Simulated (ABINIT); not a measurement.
# TlBr (Pm-3m): Bethe-Salpeter spectra with ABINIT, part 2 of 3

Aim: the absorption spectrum of TlBr (Pm-3m) with electron-hole interaction, and what each part of the kernel does.

ABINIT 10.8.3; PBE and many-body steps on it, plane waves. Known limits of the many-body steps: not at the basis limit; no spin-orbit coupling; coarse k mesh; bindings not settled in the k mesh.

So far. Step 4 (Self-energy, 4×4×4 mesh, 189 bands, screening to 179.6 …): The gap on the mesh goes from 1.86 eV to 3.47 eV, a correction of +1.61 eV. Step 5 (Excitons): The lowest state lies at 3.102 eV, 0.370 eV under the direct gap.

## (6) Triplet (no exchange term)

Level of this step: Bethe-Salpeter equation on PBE with a scissors shift, plane waves, norm-conserving pseudopotentials (ABINIT).

The input, run.abi:

```
acell 3*1.0 Angstrom
rprim 
  3.980000000000 0.000000000000 0.000000000000
  0.000000000000 3.980000000000 0.000000000000
  0.000000000000 0.000000000000 3.980000000000
ntypat 2
znucl 81 35
natom 2
typat 1 2
xred 
  0.000000000000 0.000000000000 0.000000000000
  0.500000000000 0.500000000000 0.500000000000
pp_dirpath "pseudos"
pseudos "Tl.upf, Br.upf"
ecut 34
ngkpt 4 4 4
nshiftk 1
shiftk 0 0 0
kptopt 1
chksymbreak 0
istwfk *1
occopt 1
irdwfk 1
optdriver 99
bs_calctype 1
mbpt_sciss 1.610 eV
bs_loband 16
nband 22
bs_exchange_term 0
bs_coulomb_term 11
bs_coupling 0
bs_algorithm 1
bs_freq_mesh 0 7 0.05 eV
zcut 0.15 eV
ecuteps 4
ecutwfn 17
inclvkb 2
irdscr 1
indata_prefix "in"
outdata_prefix "out"
tmpdata_prefix "tmp"
```

Launch:

```console
$ OMP_NUM_THREADS=1 mpirun -n 8 abinit run.abi > log
```

Numbers of over 12 decimals in the logs are rounded to 6 here.

Output:

```text
.Version 10.8.3 of ABINIT. v10.8.2 released Aug 2026.

 Symmetries : space group Pm -3 m (#221); Bravais cP (primitive cubic)
[... echo of the input left out ...]
== DATASET  1 ==================================================================
-   mpi_nproc: 8, omp_nthreads: 1 (-1 if OMP is not activated)

--- !DatasetInfo
iteration_state: {dtset: 1, }
dimensions: {natom: 2, nkpt: 10, mband: 22, nsppol: 1, nspinor: 1, nspden: 1, mpw: 1452, }
cutoff_energies: {ecut:  17.0, pawecutdg:  -1.0, }
electrons: {nelect:   3.80000000E+01, charge:   0.00000000E+00, occopt:   1.00000000E+00, tsmear:   1.00000000E-02, }

 Exciton: Calculation of dielectric properties by solving the Bethe-Salpeter equation
 in frequency domain and reciprocal space on a transitions basis set.
 Based on a program developed by L. Reining, V. Olevano, F. Sottile,
 S. Albrecht, and G. Onida. Incorporated in ABINIT by M. Giantomassi.

.Using double precision arithmetic ; gwpc =  8

[... cell and pseudopotentials left out ...]
--------------------------------------------------------------------------------

 ==== K-mesh for the wavefunctions ====
 Number of points in the irreducible wedge :    10
[... list of points left out ...]
 Together with 48 symmetry operations and time-reversal symmetry
 yields    64 points in the full Brillouin Zone.

 ==== Q-mesh for the screening function ====
 Number of points in the irreducible wedge :    10
[... list of points left out ...]
 Together with 48 symmetry operations and time-reversal symmetry
 yields    64 points in the full Brillouin Zone.

 vcoul_init : cutoff-mode = AUXILIARY_FUNCTION
 q-points for optical limit:   1
     1)      0.000010    0.000020    0.000030
 setmesh: FFT mesh size selected  =    24x   24x   24
[...]
q = (  0.000000  0.000000  1.197022) [r.l.u.]
 Number of electrons calculated from density =   37.6983; Expected =   38.0000
 average of density, n =  0.088609
 r_s =    1.3915
 omega_plasma =   28.7140 [eV]

. Writing resonant excitonic Hamiltonian on file out_BSR; file size=   0.00 [Gb].
 Direct diagonalization of the resonant excitonic Hamiltonian, Matrix size= 768
. Using LAPACK sequential version.
 Excitonic eigenvalues in eV up to n=   32
   3.08003   3.08028   3.08038   3.86202   3.86219   3.86224   3.90187   3.90195
   3.90198   5.09082   5.09154   5.09488   5.20994   5.23574   5.23585   5.23655
   5.23665   5.23716   5.23732   5.24293   5.24339   5.27760   5.27833   5.27996
   5.28134   5.28168   5.28256   5.28285   5.29355   5.29385   5.34066   5.34560

 First excitonic eigenvalue=    3.08 [eV]
 Last  excitonic eigenvalue=   13.13 [eV]

 GW  direct gap       3.47  0.00 [eV]
 EXC direct gap       3.08  0.00 [eV]
 EXC binding energy   0.39  0.00 [eV]

 Excitonic eigenvalues up to the GW energy gap [eV]
  1 (  3.08  0.00)
  2 (  3.08  0.00)
  3 (  3.08  0.00)

 Macroscopic dielectric function:
 omega [eV] <KS_RPA_nlf>  <GW_RPA_nlf>  <BSE>
   0.0000   6.5861   0.0000   4.9628   0.0000   5.7446   0.0000
   0.0500   6.5874   0.0075   4.9631   0.0020   5.7452   0.0033
   0.1000   6.5911   0.0151   4.9641   0.0039   5.7468   0.0066
[...]
0.4000   6.6671   0.0636   4.9838   0.0159   5.7801   0.0270
   0.4500   6.6893   0.0726   4.9894   0.0180   5.7897   0.0306

 Writing KS-RPA macroscopic dielectric function without local fields to file: out_RPA_NLF_MDF
 Writing GW-RPA macroscopic dielectric function without local fields to file: out_GW_NLF_MDF
 Writing EXC Macroscopic dielectric function to file: out_EXC_MDF

== END DATASET(S) ==============================================================
================================================================================

 -outvars: echo values of variables after computation  --------
           etotal      0.0000000000E+00
            nband          22
             nkpt          10
          spgroup         221
 [... the other variables as echoed above ...]

 Calculation completed.
```

The job ended after 12 s (8 MPI ranks of Arm Neoverse V2, shared host; peak memory 0.73 GiB).

The lowest triplet lies at 3.080 eV; without spin-orbit coupling triplets are dark, so no spectrum is read.

## (7) Beyond Tamm-Dancoff

run.abi: that of step 6 with these lines changed.

```diff
@@ -28,5 +28,5 @@
 nband 22
-bs_exchange_term 0
+bs_exchange_term 1
 bs_coulomb_term 11
-bs_coupling 0
+bs_coupling 1
 bs_algorithm 1
```

Output:

```text
.Version 10.8.3 of ABINIT. v10.8.2 released Aug 2026.

 Symmetries : space group Pm -3 m (#221); Bravais cP (primitive cubic)
[... echo of the input left out ...]
== DATASET  1 ==================================================================
-   mpi_nproc: 8, omp_nthreads: 1 (-1 if OMP is not activated)

--- !DatasetInfo
iteration_state: {dtset: 1, }
dimensions: {natom: 2, nkpt: 10, mband: 22, nsppol: 1, nspinor: 1, nspden: 1, mpw: 1452, }
cutoff_energies: {ecut:  17.0, pawecutdg:  -1.0, }
electrons: {nelect:   3.80000000E+01, charge:   0.00000000E+00, occopt:   1.00000000E+00, tsmear:   1.00000000E-02, }

 Exciton: Calculation of dielectric properties by solving the Bethe-Salpeter equation
 in frequency domain and reciprocal space on a transitions basis set.
 Based on a program developed by L. Reining, V. Olevano, F. Sottile,
 S. Albrecht, and G. Onida. Incorporated in ABINIT by M. Giantomassi.

.Using double precision arithmetic ; gwpc =  8

[... cell and pseudopotentials left out ...]
--------------------------------------------------------------------------------

 ==== K-mesh for the wavefunctions ====
 Number of points in the irreducible wedge :    10
[... list of points left out ...]
 Together with 48 symmetry operations and time-reversal symmetry
 yields    64 points in the full Brillouin Zone.

 ==== Q-mesh for the screening function ====
 Number of points in the irreducible wedge :    10
[... list of points left out ...]
 Together with 48 symmetry operations and time-reversal symmetry
 yields    64 points in the full Brillouin Zone.

 vcoul_init : cutoff-mode = AUXILIARY_FUNCTION
 q-points for optical limit:   1
     1)      0.000010    0.000020    0.000030
 setmesh: FFT mesh size selected  =    24x   24x   24
[...]
q = (  1.197022  0.000000  0.000000) [r.l.u.]
 q = (  0.000000  1.197022  0.000000) [r.l.u.]
 q = (  0.000000  0.000000  1.197022) [r.l.u.]
 q = (  1.197022  0.000000  0.000000) [r.l.u.]
 q = (  0.000000  1.197022  0.000000) [r.l.u.]
 q = (  0.000000  0.000000  1.197022) [r.l.u.]
 Number of electrons calculated from density =   37.6983; Expected =   38.0000
 average of density, n =  0.088609
 r_s =    1.3915
 omega_plasma =   28.7140 [eV]

. Writing resonant excitonic Hamiltonian on file out_BSR; file size=   0.00 [Gb].
. Writing coupling excitonic Hamiltonian on file out_BSC; file size=   0.00 [Gb].
. Direct diagonalization of the full excitonic Hamiltonian, Matrix size= 1536
. Using LAPACK sequential version to solve FHv = ev with H positive definite.
 First excitonic eigenvalue:    3.10 [eV].
 Last  excitonic eigenvalue:   13.15 [eV].

 GW  direct gap       3.47  0.00 [eV]
 EXC direct gap       3.10  0.00 [eV]
 EXC binding energy   0.37  0.00 [eV]

 Excitonic eigenvalues up to the GW energy gap [eV]
769 (  3.10  0.00)
770 (  3.10  0.00)
771 (  3.10  0.00)

 Macroscopic dielectric function:
 omega [eV] <KS_RPA_nlf>  <GW_RPA_nlf>  <BSE>
   0.0000   6.5861   0.0000   4.9628   0.0000   5.3649   0.0000
   0.0500   6.5874   0.0075   4.9631   0.0020   5.3653   0.0029
   0.1000   6.5911   0.0151   4.9641   0.0039   5.3668   0.0058
[...]
0.4000   6.6671   0.0636   4.9838   0.0159   5.3957   0.0235
   0.4500   6.6893   0.0726   4.9894   0.0180   5.4041   0.0266

 Writing KS-RPA macroscopic dielectric function without local fields to file: out_RPA_NLF_MDF
 Writing GW-RPA macroscopic dielectric function without local fields to file: out_GW_NLF_MDF
 Writing EXC Macroscopic dielectric function to file: out_EXC_MDF

== END DATASET(S) ==============================================================
================================================================================

 -outvars: echo values of variables after computation  --------
           etotal      0.0000000000E+00
            nband          22
             nkpt          10
          spgroup         221
 [... the other variables as echoed above ...]

 Calculation completed.
```

The job ended after 35 s (8 MPI ranks; peak memory 0.74 GiB).

Numbers from this step:

* direct gap of the transition levels: 3.472 eV
* transitions in the window: 768
* lowest state: 3.1 eV
* binding of the lowest state below the direct gap: 0.3720 eV
* Coulomb term of one mesh cell: 0.3938 eV

The binding is 0.94 times the screened Coulomb term of one mesh cell (0.39 eV), so it is not shown settled.

The lowest state lies at 3.100 eV, 0.372 eV under the direct gap.

The ε₂ has structure finer than the step of the table below, so its rows give means over 0.2 eV, whole bins alone (the curve runs from 0 to 6.95 eV). Peaks (eV: height): BSE 3.10: 6.49, 3.90: 8.58, 5.15: 20.1, 6.05: 15.8; no electron-hole interaction 3.45: 5.28, 4.25: 6.53, 5.65: 14.7, 6.50: 18.7; Kohn-Sham, no shift 1.85: 5.33, 2.65: 6.62, 4.05: 14.6, 4.90: 18.8, 6.25: 6.18.

Mean over the three Cartesian directions of q; broadening 0.15 eV; transition window only. Limits: finite bands, cutoff and mesh; no spin-orbit coupling; coarse k mesh; exciton not shown settled in the k mesh. The ε₂ by photon energy; means over each step:

| photon energy (eV) | BSE | no electron-hole interaction | Kohn-Sham, no shift |
| --- | --- | --- | --- |
| 0.2 | 0.0116 | 0.00790 | 0.0306 |
| 0.4 | 0.0236 | 0.0159 | 0.0639 |
| 0.6 | 0.0362 | 0.0243 | 0.104 |
| 0.8 | 0.0501 | 0.0333 | 0.156 |
| 1.0 | 0.0658 | 0.0432 | 0.233 |
| 1.2 | 0.0841 | 0.0543 | 0.366 |
| 1.4 | 0.106 | 0.0671 | 0.656 |
| 1.6 | 0.134 | 0.0822 | 1.56 |
| 1.8 | 0.171 | 0.101 | 4.32 |
| 2.0 | 0.223 | 0.124 | 3.34 |
| 2.2 | 0.303 | 0.156 | 1.68 |
| 2.4 | 0.441 | 0.201 | 2.24 |
| 2.6 | 0.733 | 0.271 | 5.39 |
| 2.8 | 1.58 | 0.396 | 4.10 |
| 3.0 | 4.56 | 0.669 | 1.71 |
| 3.2 | 4.77 | 1.51 | 1.28 |
| 3.4 | 2.29 | 4.22 | 1.48 |
| 3.6 | 2.80 | 3.52 | 2.41 |
| 3.8 | 6.82 | 1.72 | 5.84 |
| 4.0 | 5.70 | 2.18 | 13.3 |
| 4.2 | 2.33 | 5.26 | 10.5 |
| 4.4 | 1.72 | 4.32 | 7.76 |
| 4.6 | 2.09 | 1.78 | 9.85 |
| 4.8 | 3.78 | 1.30 | 15.0 |
| 5.0 | 10.5 | 1.48 | 16.6 |
| 5.2 | 18.1 | 2.35 | 9.04 |
| 5.4 | 10.6 | 5.55 | 5.48 |
| 5.6 | 7.03 | 13.1 | 4.89 |
| 5.8 | 8.86 | 10.8 | 4.98 |
| 6.0 | 13.9 | 7.71 | 3.97 |
| 6.2 | 12.7 | 9.78 | 5.43 |
| 6.4 | 6.61 | 14.6 | 4.74 |
| 6.6 | 3.88 | 16.8 | 4.30 |
| 6.8 | 3.93 | 9.41 | 4.82 |

## (8) Dielectric constant by perturbation theory

ε∞ sets how strongly the crystal screens. Perturbation theory gives it with local fields and without a sum over empty bands.

This step: DFT, PBE, linear response to an electric field, plane waves, norm-conserving pseudopotentials.

The input, run.abi:

```
acell 3*1.0 Angstrom
rprim 
  3.980000000000 0.000000000000 0.000000000000
  0.000000000000 3.980000000000 0.000000000000
  0.000000000000 0.000000000000 3.980000000000
ntypat 2
znucl 81 35
natom 2
typat 1 2
xred 
  0.000000000000 0.000000000000 0.000000000000
  0.500000000000 0.500000000000 0.500000000000
pp_dirpath "pseudos"
pseudos "Tl.upf, Br.upf"
ecut 34
ngkpt 6 6 6
nshiftk 1
shiftk 0.5 0.5 0.5
chksymbreak 0
ndtset 3
nband 19
occopt 1
istwfk *1
nstep 60
tolwfr1 1e-18
iscf2 -3
rfelfd2 2
kptopt2 2
getwfk2 1
tolwfr2 1e-18
rfelfd3 3
kptopt3 2
getwfk3 1
getddk3 2
tolvrs3 1e-08
rfdir 1 1 1
nqpt2 1
nqpt3 1
qpt 0 0 0
prtwf3 0
prtden 0
optforces1 0
optstress1 0
kptopt1 1
indata_prefix "in"
outdata_prefix "out"
tmpdata_prefix "tmp"
```

Output:

```text
.Version 10.8.3 of ABINIT. v10.8.2 released Aug 2026.

 DATASET    1 : space group Pm -3 m (#221); Bravais cP (primitive cubic)
[... echo of the input left out ...]
== DATASET  1 ==================================================================
-   mpi_nproc: 8, omp_nthreads: 1 (-1 if OMP is not activated)
-    --> not optimal distribution: autoparal keyword recommended in input file <--

--- !DatasetInfo
iteration_state: {dtset: 1, }
dimensions: {natom: 2, nkpt: 10, mband: 19, nsppol: 1, nspinor: 1, nspden: 1, mpw: 4038, }
cutoff_energies: {ecut:  34.0, pawecutdg:  -1.0, }
[...]
(from electric field response)
   if specified in the inputs, charge neutrality has been imposed
     j1       j2             matrix element
  dir pert dir pert     real part    imaginary part

[...]
2    2   3    4         0.0000000000         0.0000000000
   3    2   3    4        -2.1031405057         0.0000000000

== END DATASET(S) ==============================================================
================================================================================

 -outvars: echo values of variables after computation  --------
          spgroup         221
 [... the other variables as echoed above ...]

 Calculation completed.
```

Wall time 2.1 min (8 MPI ranks); peak memory 1 GiB.

The field response gives a mean ε∞ of 6.00, which the model screening below takes as its input.

## (9) Model screening

This step: Bethe-Salpeter equation on PBE with a scissors shift, plane waves, norm-conserving pseudopotentials.

The input, run.abi:

```
acell 3*1.0 Angstrom
rprim 
  3.980000000000 0.000000000000 0.000000000000
  0.000000000000 3.980000000000 0.000000000000
  0.000000000000 0.000000000000 3.980000000000
ntypat 2
znucl 81 35
natom 2
typat 1 2
xred 
  0.000000000000 0.000000000000 0.000000000000
  0.500000000000 0.500000000000 0.500000000000
pp_dirpath "pseudos"
pseudos "Tl.upf, Br.upf"
ecut 34
ngkpt 4 4 4
nshiftk 1
shiftk 0 0 0
kptopt 1
chksymbreak 0
istwfk *1
occopt 1
irdwfk 1
optdriver 99
bs_calctype 1
mbpt_sciss 1.610 eV
bs_loband 16
nband 22
bs_exchange_term 1
bs_coulomb_term 21
bs_coupling 0
bs_algorithm 2
bs_freq_mesh 0 9 0.05 eV
zcut 0.15 eV
ecuteps 4
ecutwfn 17
inclvkb 2
mdf_epsinf 6
irdden 1
bs_haydock_niter 300
bs_haydock_tol -0.02 0
indata_prefix "in"
outdata_prefix "out"
tmpdata_prefix "tmp"
```

Output:

```text
.Version 10.8.3 of ABINIT. v10.8.2 released Aug 2026.

 Symmetries : space group Pm -3 m (#221); Bravais cP (primitive cubic)
[... echo of the input left out ...]
== DATASET  1 ==================================================================
-   mpi_nproc: 8, omp_nthreads: 1 (-1 if OMP is not activated)

--- !DatasetInfo
iteration_state: {dtset: 1, }
dimensions: {natom: 2, nkpt: 10, mband: 22, nsppol: 1, nspinor: 1, nspden: 1, mpw: 1452, }
cutoff_energies: {ecut:  17.0, pawecutdg:  -1.0, }
[...]
0.0500   6.5874   0.0075   4.9631   0.0020   5.3966   0.0028
   0.1000   6.5911   0.0151   4.9641   0.0039   5.3980   0.0056
[...]
0.4000   6.6671   0.0636   4.9838   0.0159   5.4262   0.0229
   0.4500   6.6893   0.0726   4.9894   0.0180   5.4342   0.0259

== END DATASET(S) ==============================================================
================================================================================

 -outvars: echo values of variables after computation  --------
           etotal      0.0000000000E+00
            nband          22
             nkpt          10
          spgroup         221
 [... the other variables as echoed above ...]

 Calculation completed.
```

It took 9.5 s on 8 MPI ranks; peak memory 0.69 GiB.

Numbers from this step:

```yaml
direct_gap_of_the_transition_levels: 3.472 eV
transitions_in_the_window: 768
coulomb_term_of_one_mesh_cell: 0.4284 eV
```

The ε₂ has structure finer than the step of the table below, so its rows give means over 0.2 eV, whole bins alone (the curve runs from 0 to 9 eV). Peaks (eV: height): BSE 3.05: 5.89, 3.85: 8.14, 5.20: 18.4, 6.10: 17.0; no electron-hole interaction 3.45: 5.28, 4.25: 6.53, 5.65: 14.7, 6.50: 18.7, 7.85: 6.12; Kohn-Sham, no shift 1.85: 5.33, 2.65: 6.62, 4.05: 14.6, 4.90: 18.8, 6.25: 6.18.

Mean over the three Cartesian directions of q; broadening 0.15 eV; transition window only. Limits: finite bands, cutoff and mesh; no spin-orbit coupling; coarse k mesh; exciton not shown settled in the k mesh. Table of ε₂ by photon energy; means over each step:

| photon energy (eV) | BSE | no electron-hole interaction | Kohn-Sham, no shift |
| --- | --- | --- | --- |
| 0.2 | 0.0113 | 0.00790 | 0.0306 |
| 0.4 | 0.0229 | 0.0159 | 0.0639 |
| 0.6 | 0.0353 | 0.0243 | 0.104 |
| 0.8 | 0.0488 | 0.0333 | 0.156 |
| 1.0 | 0.0640 | 0.0432 | 0.233 |
| 1.2 | 0.0818 | 0.0543 | 0.366 |
| 1.4 | 0.103 | 0.0671 | 0.656 |
| 1.6 | 0.131 | 0.0822 | 1.56 |
| 1.8 | 0.167 | 0.101 | 4.32 |
| 2.0 | 0.218 | 0.124 | 3.34 |
| 2.2 | 0.298 | 0.156 | 1.68 |
| 2.4 | 0.440 | 0.201 | 2.24 |
| 2.6 | 0.749 | 0.271 | 5.39 |
| 2.8 | 1.70 | 0.396 | 4.10 |
| 3.0 | 4.72 | 0.669 | 1.71 |
| 3.2 | 3.91 | 1.51 | 1.28 |
| 3.4 | 2.02 | 4.22 | 1.48 |
| 3.6 | 2.82 | 3.52 | 2.41 |
| 3.8 | 6.74 | 1.72 | 5.84 |
| 4.0 | 4.77 | 2.18 | 13.3 |
| 4.2 | 2.02 | 5.26 | 10.5 |
| 4.4 | 1.56 | 4.32 | 7.76 |
| 4.6 | 1.90 | 1.78 | 9.85 |
| 4.8 | 3.35 | 1.30 | 15.0 |
| 5.0 | 9.06 | 1.48 | 16.6 |
| 5.2 | 17.0 | 2.35 | 9.04 |
| 5.4 | 10.6 | 5.55 | 5.48 |
| 5.6 | 7.51 | 13.1 | 4.89 |
| 5.8 | 9.32 | 10.8 | 4.98 |
| 6.0 | 14.8 | 7.71 | 3.97 |
| 6.2 | 13.6 | 9.78 | 5.43 |
| 6.4 | 6.75 | 14.6 | 4.74 |
| 6.6 | 4.25 | 16.8 | 4.30 |
| 6.8 | 4.25 | 9.41 | 4.82 |
| 7.0 | 4.75 | 5.52 | 3.52 |
| 7.2 | 3.51 | 4.92 | 3.57 |
| 7.4 | 4.51 | 5.01 | 4.78 |
| 7.6 | 4.20 | 3.99 | 3.74 |
| 7.8 | 3.62 | 5.34 | 1.82 |
| 8.0 | 3.86 | 4.85 | 1.62 |
| 8.2 | 3.23 | 4.27 | 1.84 |
| 8.4 | 3.08 | 4.84 | 1.92 |
| 8.6 | 3.60 | 3.58 | 1.44 |
| 8.8 | 2.97 | 3.54 | 0.808 |

## (10) Empty states on the mesh, 6×6×6 mesh, 33 bands

This step: DFT, PBE, plane waves, norm-conserving pseudopotentials.

The input, run.abi:

```
acell 3*1.0 Angstrom
rprim 
  3.980000000000 0.000000000000 0.000000000000
  0.000000000000 3.980000000000 0.000000000000
  0.000000000000 0.000000000000 3.980000000000
ntypat 2
znucl 81 35
natom 2
typat 1 2
xred 
  0.000000000000 0.000000000000 0.000000000000
  0.500000000000 0.500000000000 0.500000000000
pp_dirpath "pseudos"
pseudos "Tl.upf, Br.upf"
ecut 34
ngkpt 6 6 6
nshiftk 1
shiftk 0.11 0.21 0.31
kptopt 3
chksymbreak 0
iscf -2
irdden 1
istwfk *1
nband 33
nbdbuf 4
tolwfr 1e-09
nstep 60
prtvol 0
indata_prefix "in"
outdata_prefix "out"
tmpdata_prefix "tmp"
```

Output:

```text
.Version 10.8.3 of ABINIT. v10.8.2 released Aug 2026.

 Symmetries : space group Pm -3 m (#221); Bravais cP (primitive cubic)
[... echo of the input left out ...]
== DATASET  1 ==================================================================
-   mpi_nproc: 8, omp_nthreads: 1 (-1 if OMP is not activated)

--- !DatasetInfo
iteration_state: {dtset: 1, }
dimensions: {natom: 2, nkpt: 216, mband: 33, nsppol: 1, nspinor: 1, nspden: 1, mpw: 4045, }
cutoff_energies: {ecut:  34.0, pawecutdg:  -1.0, }
[...]
0.09159    0.09295    0.09592    0.38441    0.39052    0.39950    0.41218    0.42103
   0.56046    0.62812    0.63008    0.64078    0.68427    0.69653    0.70717    0.74053
   0.75283
 prteigrs : prtvol=0 or 1, do not print more k-points.

== END DATASET(S) ==============================================================
================================================================================

 -outvars: echo values of variables after computation  --------
            nband          33
             nkpt         216
          spgroup         221
 [... the other variables as echoed above ...]

 Calculation completed.
```

Run time: 57 s. Hardware: 8 MPI ranks; peak memory 0.92 GiB; 7.6 min of CPU time.

Numbers from this step:

```
gap                                                           : 2.116 eV
k of the valence top                                          : -0.4817, 0.035, 0.0517
k of the conduction bottom                                    : -0.4817, 0.035, 0.0517
least direct gap                                              : 2.116 eV
k points computed                                             : 216
lowest point of the top converged band, above the valence top : 13.99 eV
```

On this mesh the gap is 2.116 eV.

(Part 2 of 3 ends here.)

[Paths, hosts, dates, memory and timing lines, banners, echoed tables and standing remarks are left out of the program output.]

[Logs are printed without paths, hosts, clocks, repeated set-up lines and the standing remarks that a program may print on its own settings, such as how far it seeks lower states.]

[Runs of the session that timed out or met a known fault of the program may be left out.]

[Hosts, paths, dates, database ids (printed as entryN), source tags and the programs' standing remarks are cut or masked in the printed files.]

[G0W0 gaps are taken among the corrected bands and points alone; a level outside them can change the order at an edge.]

[Where the unnamed code stands beside ABINIT at settings called matched, ABINIT's density can come from a denser mesh and the files from another edition; pairs whose starting gaps differed by over 0.03 eV were left out, so agreement reads better than it is.]
